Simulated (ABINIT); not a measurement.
# LiF (P6_3mc): G0W0 in ABINIT against the wavefunction cutoff in GW

How does the gap of LiF (P6_3mc) converge in the wavefunction cutoff in GW?

Main program and level: ABINIT 10.8.3; LDA and many-body steps on it, plane waves.

## 1. Set-up

The structure is hexagonal, space group P6_3mc (No. 186). The conventional cell has a = 3.061 Å, b = 3.061 Å, c = 4.807 Å, α = 90.00°, β = 90.00°, γ = 120.00°. Nearest to Li lie 4 F at 1.85 to 1.86 Å. Nearest to F lie 4 Li at 1.85 to 1.86 Å. Farther neighbours and most contacts between anions are not listed.

The cell and positions are those that the Materials Project relaxed with its own functionals (PBE, PBE+U or r2SCAN), kept fixed. This is not the form that LiF usually takes at ambient conditions.

## 2. Screening, 3×3×2 mesh, 26 bands, screening to 106.1 eV

This step: ABINIT 10.8.3; RPA screening on LDA, plane waves, norm-conserving pseudopotentials.

The RPA dielectric matrix is built and inverted for each q.

run.abi reads:

```
acell 3*1.0 Angstrom
rprim 
  3.060939817494 -0.000000000024 0.000000000000
  -1.530469908727 2.650851641417 0.000000000000
  0.000000000000 0.000000000000 4.807324570000
ntypat 2
znucl 3 9
natom 4
typat 1 1 2 2
xred 
  0.333333333333 0.666666666667 0.381154260000
  0.666666666667 0.333333333333 0.881154260000
  0.333333333333 0.666666666667 0.993843740000
  0.666666666667 0.333333333333 0.493843740000
pp_dirpath "pseudos"
pseudos "Li.upf, F.upf"
ecut 36
ngkpt 3 3 2
nshiftk 1
shiftk 0 0 0
kptopt 1
chksymbreak 0
istwfk *1
occopt 1
irdwfk 1
optdriver 3
nband 26
ecuteps 3.9
inclvkb 2
awtr 1
symchi 1
ecutwfn 10.8
indata_prefix "in"
outdata_prefix "out"
tmpdata_prefix "tmp"
```

Command:

```sh
> OMP_NUM_THREADS=1 mpirun -n 4 abinit run.abi > log
```

Output:

```text
.Version 10.8.3 of ABINIT. v10.8.2 released Aug 2026.

 Symmetries : space group P6_3 m c (#186); Bravais hP (primitive hexag.)
[... echo of the input left out ...]
== DATASET  1 ==================================================================
-   mpi_nproc: 4, omp_nthreads: 1 (-1 if OMP is not activated)

--- !DatasetInfo
iteration_state: {dtset: 1, }
dimensions: {natom: 4, nkpt: 6, mband: 26, nsppol: 1, nspinor: 1, nspden: 1, mpw: 470, }
cutoff_energies: {ecut:  10.8, pawecutdg:  -1.0, }
electrons: {nelect:   2.00000000E+01, charge:   0.00000000E+00, occopt:   1.00000000E+00, tsmear:   1.00000000E-02, }

 SCREENING: Calculation of the susceptibility and dielectric matrices

 Based on a program developped by R.W. Godby, V. Olevano, G. Onida, and L. Reining.
 Incorporated in ABINIT by V. Olevano, G.-M. Rignanese, and M. Torrent.
.Using double precision arithmetic ; gwpc =  8

[... cell and pseudopotentials left out ...]
--------------------------------------------------------------------------------

 ==== K-mesh for the wavefunctions ====
 Number of points in the irreducible wedge :     6
[... list of points left out ...]
 Together with 12 symmetry operations and time-reversal symmetry
 yields    18 points in the full Brillouin Zone.

 ==== Q-mesh for the screening function ====
 Number of points in the irreducible wedge :     6
[... list of points left out ...]
 Together with 12 symmetry operations and time-reversal symmetry
 yields    18 points in the full Brillouin Zone.

 setmesh: FFT mesh size selected  =    12x   12x   24
          total number of points  =         3456

 vcoul_init : cutoff-mode = AUXILIARY_FUNCTION
 q-points for optical limit:   1
     1)      0.000010    0.000020    0.000030

- screening: taking advantage of time-reversal symmetry
- Maximum band index for partially occupied states nbvw = 10
- Remaining bands to be divided among processors   nbcw = 16
- Number of bands treated by each node ~4

 Number of electrons calculated from density =   19.6354; Expected =   20.0000
 average of density, n =  0.074593
 r_s =    1.4737
 omega_plasma =   26.3454 [eV]

 calculating chi0 at frequencies [eV] :
  1    0.000000E+00    0.000000E+00
  2    0.000000E+00    2.634543E+01

--------------------------------------------------------------------------------
  q-point number  1        q = ( 0.000000, 0.000000, 0.000000) [r.l.u.]
--------------------------------------------------------------------------------
[... chi0 elements left out ...]
 For q-point:  0.000010 0.000020 0.000030
  dielectric constant =   1.8977
  dielectric constant without local fields =   1.9590

  Average fulfillment of the sum rule on Im[epsilon] for q-point    1 :     22.07  [%]
[... wings left out ...]
  q-point number  2        q = ( 0.333333, 0.000000, 0.000000) [r.l.u.]
--------------------------------------------------------------------------------
[... chi0 elements left out ...]
  Average fulfillment of the sum rule on Im[epsilon] for q-point    2 :     29.47  [%]

 [... 4 further q-points ...]
```

The job ended after 1.7 s (4 MPI ranks of Arm Neoverse V2, shared host; peak memory 0.07 GiB; 6.4 s of CPU time).

Numbers from this step:

| Quantity | Value |
| --- | --- |
| ε∞ with local fields, on this mesh, along the program's q direction | 1.898 |
| the same without local fields | 1.959 |
| plasma frequency | 26.35 eV |
| plane waves in the screening matrix | 99 |

Local fields lower ε∞ by 3 %. On a Γ-centred mesh this coarse the value itself is usually too large, while a short band sum pulls it down.

## 3. 10.8 Ha

This step: G0W0 on LDA, plane waves, norm-conserving pseudopotentials.

Edit run.abi of step 2 so:

```diff
@@ -25,8 +25,15 @@
 irdwfk 1
-optdriver 3
+optdriver 4
 nband 26
+gwcalctyp 0
+ecutsigx 10.8
+symsigma 1
+nkptgw 1
+kptgw 
+  0.0000000000 0.0000000000 0.0000000000
+bdgw 
+  8 12
 ecuteps 3.9
-inclvkb 2
-awtr 1
-symchi 1
+irdscr 1
+ppmodel 1
 ecutwfn 10.8
```

Output:

```text
.Version 10.8.3 of ABINIT. v10.8.2 released Aug 2026.

 Symmetries : space group P6_3 m c (#186); Bravais hP (primitive hexag.)
[... echo of the input left out ...]
== DATASET  1 ==================================================================
-   mpi_nproc: 4, omp_nthreads: 1 (-1 if OMP is not activated)

--- !DatasetInfo
iteration_state: {dtset: 1, }
dimensions: {natom: 4, nkpt: 6, mband: 26, nsppol: 1, nspinor: 1, nspden: 1, mpw: 470, }
cutoff_energies: {ecut:  10.8, pawecutdg:  -1.0, }
electrons: {nelect:   2.00000000E+01, charge:   0.00000000E+00, occopt:   1.00000000E+00, tsmear:   1.00000000E-02, }

 SIGMA: Calculation of the GW corrections

 Based on a program developped by R.W. Godby, V. Olevano, G. Onida, and L. Reining.
 Incorporated in ABINIT by V. Olevano, G.-M. Rignanese, and M. Torrent.
.Using double precision arithmetic ; gwpc =  8

[... cell and pseudopotentials left out ...]
--------------------------------------------------------------------------------

 ==== K-mesh for the wavefunctions ====
 Number of points in the irreducible wedge :     6
[... list of points left out ...]
 Together with 12 symmetry operations and time-reversal symmetry
 yields    18 points in the full Brillouin Zone.

 ==== Q-mesh for screening function ====
 Number of points in the irreducible wedge :     6
[... list of points left out ...]
 Together with 12 symmetry operations and time-reversal symmetry
 yields    18 points in the full Brillouin Zone.

 vcoul_init : cutoff-mode = AUXILIARY_FUNCTION
 q-points for optical limit:   1
     1)      0.000010    0.000020    0.000030
 setmesh: FFT mesh size selected  =    18x   18x   30
          total number of points  =         9720

 Number of electrons calculated from density =   19.6354; Expected =   20.0000
 average of density, n =  0.074593
 r_s =    1.4737
 omega_plasma =   26.3454 [eV]

 === KS Band Gaps ===
  >>>> For spin  1
   Minimum direct gap =   7.6288 [eV], located at k-point      :   0.0000  0.0000  0.0000
   Fundamental gap    =   7.6288 [eV], Top of valence bands at :   0.0000  0.0000  0.0000
                                       Bottom of conduction at :   0.0000  0.0000  0.0000
 SIGMA fundamental parameters:
 PLASMON POLE MODEL  1
 number of plane-waves for SigmaX                  439
 number of plane-waves for SigmaC and W             99
 number of plane-waves for wavefunctions           439
 number of bands                                    26
 number of independent spin polarizations            1
 number of spinorial components                      1
 number of k-points in IBZ                           6
 number of q-points in IBZ                           6
 number of symmetry operations                      12
 number of k-points in BZ                           18
 number of q-points in BZ                           18
 number of frequencies for dSigma/dE                 9
 frequency step for dSigma/dE [eV]                0.25
 number of omega for Sigma on real axis              0
 max omega for Sigma on real axis  [eV]           0.00
 zcut for avoiding poles [eV]                     0.10

 EPSILON^-1 parameters (SCR file):
 dimension of the eps^-1 matrix on file             99
 dimension of the eps^-1 matrix used                99
 number of plane-waves for wavefunctions           439
 number of bands                                    26
 number of q-points in IBZ                           6
 number of frequencies                               2
 number of real frequencies                          1
 number of imag frequencies                          1

 matrix elements of self-energy operator (all in [eV])

 Perturbative Calculation

--- !SelfEnergy_ee
iteration_state: {dtset: 1, }
kpoint     : [   0.000,    0.000,    0.000, ]
spin       : 1
KS_gap     :    7.629
QP_gap     :   12.094
Delta_QP_KS:    4.465
data: !SigmaeeData |
     Band     E0 <VxcDFT>   SigX SigC(E0)      Z dSigC/dE  Sig(E)    E-E0       E
        8  -2.904 -20.827 -27.232   4.146   0.839  -0.192 -22.722  -1.895  -4.799
        9  -2.904 -20.827 -27.232   4.146   0.839  -0.192 -22.722  -1.895  -4.799
       10  -2.751 -20.600 -26.930   4.098   0.840  -0.190 -22.476  -1.876  -4.627
       11   4.878  -9.532  -4.420  -2.234   0.900  -0.111  -6.942   2.589   7.467
       12   9.090 -11.480  -5.600  -2.147   0.889  -0.124  -8.160   3.320  12.410

== END DATASET(S) ==============================================================
================================================================================

 -outvars: echo values of variables after computation  --------
           etotal      0.0000000000E+00
            nband          26
             nkpt           6
          spgroup         186
 [... the other variables as echoed above ...]

 Calculation completed.
```

Run time: 1.6 s. Hardware: 4 MPI ranks; peak memory 0.07 GiB; 6 s of CPU time.

This step gave:

- G0W0 gap on the points computed: 12.09 eV
- starting gap on the mesh: 7.629 eV
- k of the valence top: 0, 0, 0
- k of the conduction bottom: 0, 0, 0
- Z at the valence top: 0.84
- Z at the conduction bottom: 0.9
- least direct G0W0 gap on the computed points: 12.09 eV

## 4. Screening, 3×3×2 mesh, 26 bands, screening to 106.1 eV

This step: RPA screening on LDA, plane waves, norm-conserving pseudopotentials.

Edit run.abi of step 3 so:

```diff
@@ -25,16 +25,9 @@
 irdwfk 1
-optdriver 4
+optdriver 3
 nband 26
-gwcalctyp 0
-ecutsigx 10.8
-symsigma 1
-nkptgw 1
-kptgw 
-  0.0000000000 0.0000000000 0.0000000000
-bdgw 
-  8 12
 ecuteps 3.9
-irdscr 1
-ppmodel 1
-ecutwfn 10.8
+inclvkb 2
+awtr 1
+symchi 1
+ecutwfn 18
 indata_prefix "in"
```

Output:

```text
.Version 10.8.3 of ABINIT. v10.8.2 released Aug 2026.

 Symmetries : space group P6_3 m c (#186); Bravais hP (primitive hexag.)
[... echo of the input left out ...]
== DATASET  1 ==================================================================
-   mpi_nproc: 4, omp_nthreads: 1 (-1 if OMP is not activated)

--- !DatasetInfo
iteration_state: {dtset: 1, }
dimensions: {natom: 4, nkpt: 6, mband: 26, nsppol: 1, nspinor: 1, nspden: 1, mpw: 978, }
cutoff_energies: {ecut:  18.0, pawecutdg:  -1.0, }
electrons: {nelect:   2.00000000E+01, charge:   0.00000000E+00, occopt:   1.00000000E+00, tsmear:   1.00000000E-02, }

 SCREENING: Calculation of the susceptibility and dielectric matrices

 Based on a program developped by R.W. Godby, V. Olevano, G. Onida, and L. Reining.
 Incorporated in ABINIT by V. Olevano, G.-M. Rignanese, and M. Torrent.
.Using double precision arithmetic ; gwpc =  8

[... cell and pseudopotentials left out ...]
--------------------------------------------------------------------------------

 ==== K-mesh for the wavefunctions ====
 Number of points in the irreducible wedge :     6
[... list of points left out ...]
 Together with 12 symmetry operations and time-reversal symmetry
 yields    18 points in the full Brillouin Zone.

 ==== Q-mesh for the screening function ====
 Number of points in the irreducible wedge :     6
[... list of points left out ...]
 Together with 12 symmetry operations and time-reversal symmetry
 yields    18 points in the full Brillouin Zone.

 setmesh: FFT mesh size selected  =    18x   18x   30
          total number of points  =         9720

 vcoul_init : cutoff-mode = AUXILIARY_FUNCTION
 q-points for optical limit:   1
     1)      0.000010    0.000020    0.000030

- screening: taking advantage of time-reversal symmetry
- Maximum band index for partially occupied states nbvw = 10
- Remaining bands to be divided among processors   nbcw = 16
- Number of bands treated by each node ~4

 Number of electrons calculated from density =   19.9578; Expected =   20.0000
 average of density, n =  0.075818
 r_s =    1.4657
 omega_plasma =   26.5609 [eV]

 calculating chi0 at frequencies [eV] :
  1    0.000000E+00    0.000000E+00
  2    0.000000E+00    2.656086E+01

--------------------------------------------------------------------------------
  q-point number  1        q = ( 0.000000, 0.000000, 0.000000) [r.l.u.]
--------------------------------------------------------------------------------
[... chi0 elements left out ...]
 For q-point:  0.000010 0.000020 0.000030
  dielectric constant =   1.8418
  dielectric constant without local fields =   1.9004

  Average fulfillment of the sum rule on Im[epsilon] for q-point    1 :     22.48  [%]
[... wings left out ...]
  q-point number  2        q = ( 0.333333, 0.000000, 0.000000) [r.l.u.]
--------------------------------------------------------------------------------
[... chi0 elements left out ...]
  Average fulfillment of the sum rule on Im[epsilon] for q-point    2 :     29.79  [%]

 [... 4 further q-points ...]
```

It took 1.9 s on 4 MPI ranks; peak memory 0.08 GiB.

This step gave:

* ε∞ with local fields, on this mesh, along the program's q direction: 1.842
* the same without local fields: 1.900
* plasma frequency: 26.56 eV
* plane waves in the screening matrix: 99

## 5. 18 Ha

The self-energy is evaluated for the states that the input lists, and the levels follow from it, in one-shot runs by the linearised quasiparticle equation.

This step: G0W0 on LDA, plane waves, norm-conserving pseudopotentials.

Edit run.abi of step 4 so:

```diff
@@ -25,8 +25,15 @@
 irdwfk 1
-optdriver 3
+optdriver 4
 nband 26
+gwcalctyp 0
+ecutsigx 18
+symsigma 1
+nkptgw 1
+kptgw 
+  0.0000000000 0.0000000000 0.0000000000
+bdgw 
+  8 12
 ecuteps 3.9
-inclvkb 2
-awtr 1
-symchi 1
+irdscr 1
+ppmodel 1
 ecutwfn 18
```

Output:

```text
.Version 10.8.3 of ABINIT. v10.8.2 released Aug 2026.

 Symmetries : space group P6_3 m c (#186); Bravais hP (primitive hexag.)
[... echo of the input left out ...]
== DATASET  1 ==================================================================
-   mpi_nproc: 4, omp_nthreads: 1 (-1 if OMP is not activated)

--- !DatasetInfo
iteration_state: {dtset: 1, }
dimensions: {natom: 4, nkpt: 6, mband: 26, nsppol: 1, nspinor: 1, nspden: 1, mpw: 978, }
cutoff_energies: {ecut:  18.0, pawecutdg:  -1.0, }
electrons: {nelect:   2.00000000E+01, charge:   0.00000000E+00, occopt:   1.00000000E+00, tsmear:   1.00000000E-02, }

 SIGMA: Calculation of the GW corrections

 Based on a program developped by R.W. Godby, V. Olevano, G. Onida, and L. Reining.
 Incorporated in ABINIT by V. Olevano, G.-M. Rignanese, and M. Torrent.
.Using double precision arithmetic ; gwpc =  8

[... cell and pseudopotentials left out ...]
--------------------------------------------------------------------------------

 ==== K-mesh for the wavefunctions ====
 Number of points in the irreducible wedge :     6
[... list of points left out ...]
 Together with 12 symmetry operations and time-reversal symmetry
 yields    18 points in the full Brillouin Zone.

 ==== Q-mesh for screening function ====
 Number of points in the irreducible wedge :     6
[... list of points left out ...]
 Together with 12 symmetry operations and time-reversal symmetry
 yields    18 points in the full Brillouin Zone.

 vcoul_init : cutoff-mode = AUXILIARY_FUNCTION
 q-points for optical limit:   1
     1)      0.000010    0.000020    0.000030
 setmesh: FFT mesh size selected  =    20x   20x   36
          total number of points  =        14400

 Number of electrons calculated from density =   19.9578; Expected =   20.0000
[...]
number of q-points in IBZ                           6
 number of symmetry operations                      12
 number of k-points in BZ                           18
 number of q-points in BZ                           18
 number of frequencies for dSigma/dE                 9
 frequency step for dSigma/dE [eV]                0.25
 number of omega for Sigma on real axis              0
 max omega for Sigma on real axis  [eV]           0.00
 zcut for avoiding poles [eV]                     0.10

 EPSILON^-1 parameters (SCR file):
 dimension of the eps^-1 matrix on file             99
 dimension of the eps^-1 matrix used                99
 number of plane-waves for wavefunctions           965
 number of bands                                    26
 number of q-points in IBZ                           6
 number of frequencies                               2
 number of real frequencies                          1
 number of imag frequencies                          1

 matrix elements of self-energy operator (all in [eV])

 Perturbative Calculation

--- !SelfEnergy_ee
iteration_state: {dtset: 1, }
kpoint     : [   0.000,    0.000,    0.000, ]
spin       : 1
KS_gap     :    7.629
QP_gap     :   12.304
Delta_QP_KS:    4.675
data: !SigmaeeData |
     Band     E0 <VxcDFT>   SigX SigC(E0)      Z dSigC/dE  Sig(E)    E-E0       E
        8  -2.904 -22.218 -29.643   4.686   0.826  -0.211 -24.479  -2.262  -5.165
        9  -2.904 -22.218 -29.643   4.686   0.826  -0.211 -24.479  -2.262  -5.165
       10  -2.751 -22.348 -29.697   4.687   0.825  -0.213 -24.543  -2.195  -4.946
       11   4.878  -9.795  -4.835  -2.205   0.901  -0.110  -7.315   2.480   7.358
       12   9.090 -12.128  -6.501  -2.075   0.885  -0.129  -8.983   3.145  12.235

== END DATASET(S) ==============================================================
================================================================================

 -outvars: echo values of variables after computation  --------
           etotal      0.0000000000E+00
            nband          26
             nkpt           6
          spgroup         186
 [... the other variables as echoed above ...]

 Calculation completed.
```

Run time: 1.6 s. Hardware: 4 MPI ranks; peak memory 0.08 GiB.

This step gave:

```yaml
g0w0_gap_on_the_points_computed: 12.30 eV
starting_gap_on_the_mesh: 7.629 eV
k_of_the_valence_top: 0, 0, 0
k_of_the_conduction_bottom: 0, 0, 0
z_at_the_valence_top: 0.825
z_at_the_conduction_bottom: 0.901
least_direct_g0w0_gap_on_the_computed_points: 12.30 eV
```

The gap on the mesh goes from 7.63 eV to 12.30 eV, a correction of +4.68 eV.

## 6. Screening, 3×3×2 mesh, 26 bands, screening to 106.1 eV

This step: RPA screening on LDA, plane waves, norm-conserving pseudopotentials.

Edit run.abi of step 5 so:

```diff
@@ -25,16 +25,9 @@
 irdwfk 1
-optdriver 4
+optdriver 3
 nband 26
-gwcalctyp 0
-ecutsigx 18
-symsigma 1
-nkptgw 1
-kptgw 
-  0.0000000000 0.0000000000 0.0000000000
-bdgw 
-  8 12
 ecuteps 3.9
-irdscr 1
-ppmodel 1
-ecutwfn 18
+inclvkb 2
+awtr 1
+symchi 1
+ecutwfn 27
 indata_prefix "in"
```

Output:

```text
.Version 10.8.3 of ABINIT. v10.8.2 released Aug 2026.

 Symmetries : space group P6_3 m c (#186); Bravais hP (primitive hexag.)
[... echo of the input left out ...]
== DATASET  1 ==================================================================
-   mpi_nproc: 4, omp_nthreads: 1 (-1 if OMP is not activated)

--- !DatasetInfo
iteration_state: {dtset: 1, }
dimensions: {natom: 4, nkpt: 6, mband: 26, nsppol: 1, nspinor: 1, nspden: 1, mpw: 1782, }
cutoff_energies: {ecut:  27.0, pawecutdg:  -1.0, }
[...]
--------------------------------------------------------------------------------
[... chi0 elements left out ...]
 For q-point:  0.000010 0.000020 0.000030
  dielectric constant =   1.8242
  dielectric constant without local fields =   1.8816

  Average fulfillment of the sum rule on Im[epsilon] for q-point    1 :     22.57  [%]
[... wings left out ...]
  q-point number  2        q = ( 0.333333, 0.000000, 0.000000) [r.l.u.]
--------------------------------------------------------------------------------
[... chi0 elements left out ...]
  Average fulfillment of the sum rule on Im[epsilon] for q-point    2 :     29.87  [%]

 [... 4 further q-points ...]
```

Run time: 2 s. Hardware: 4 MPI ranks; peak memory 0.08 GiB; 7.8 s of CPU time.

This step gave:

```yaml
eps_infinity_with_local_fields_on_this_mesh_along_the_program_s_q_direction: 1.824
the_same_without_local_fields: 1.882
plasma_frequency: 26.59 eV
plane_waves_in_the_screening_matrix: 99
```

[end of part 1 of 2]

[Paths, hosts, dates, memory and timing lines, banners, echoed tables and standing remarks are left out of the program output.]

[Logs are printed without paths, hosts, clocks, repeated set-up lines and the standing remarks that a program may print on its own settings, such as how far it seeks lower states.]

[Runs of the session that timed out or met a known fault of the program may be left out.]

[Hosts, paths, dates, database ids (printed as entryN), source tags and the programs' standing remarks are cut or masked in the printed files.]

[G0W0 gaps are taken among the corrected bands and points alone; a level outside them can change the order at an edge.]

[Where the unnamed code stands beside ABINIT at settings called matched, ABINIT's density can come from a denser mesh and the files from another edition; pairs whose starting gaps differed by over 0.03 eV were left out, so agreement reads better than it is.]
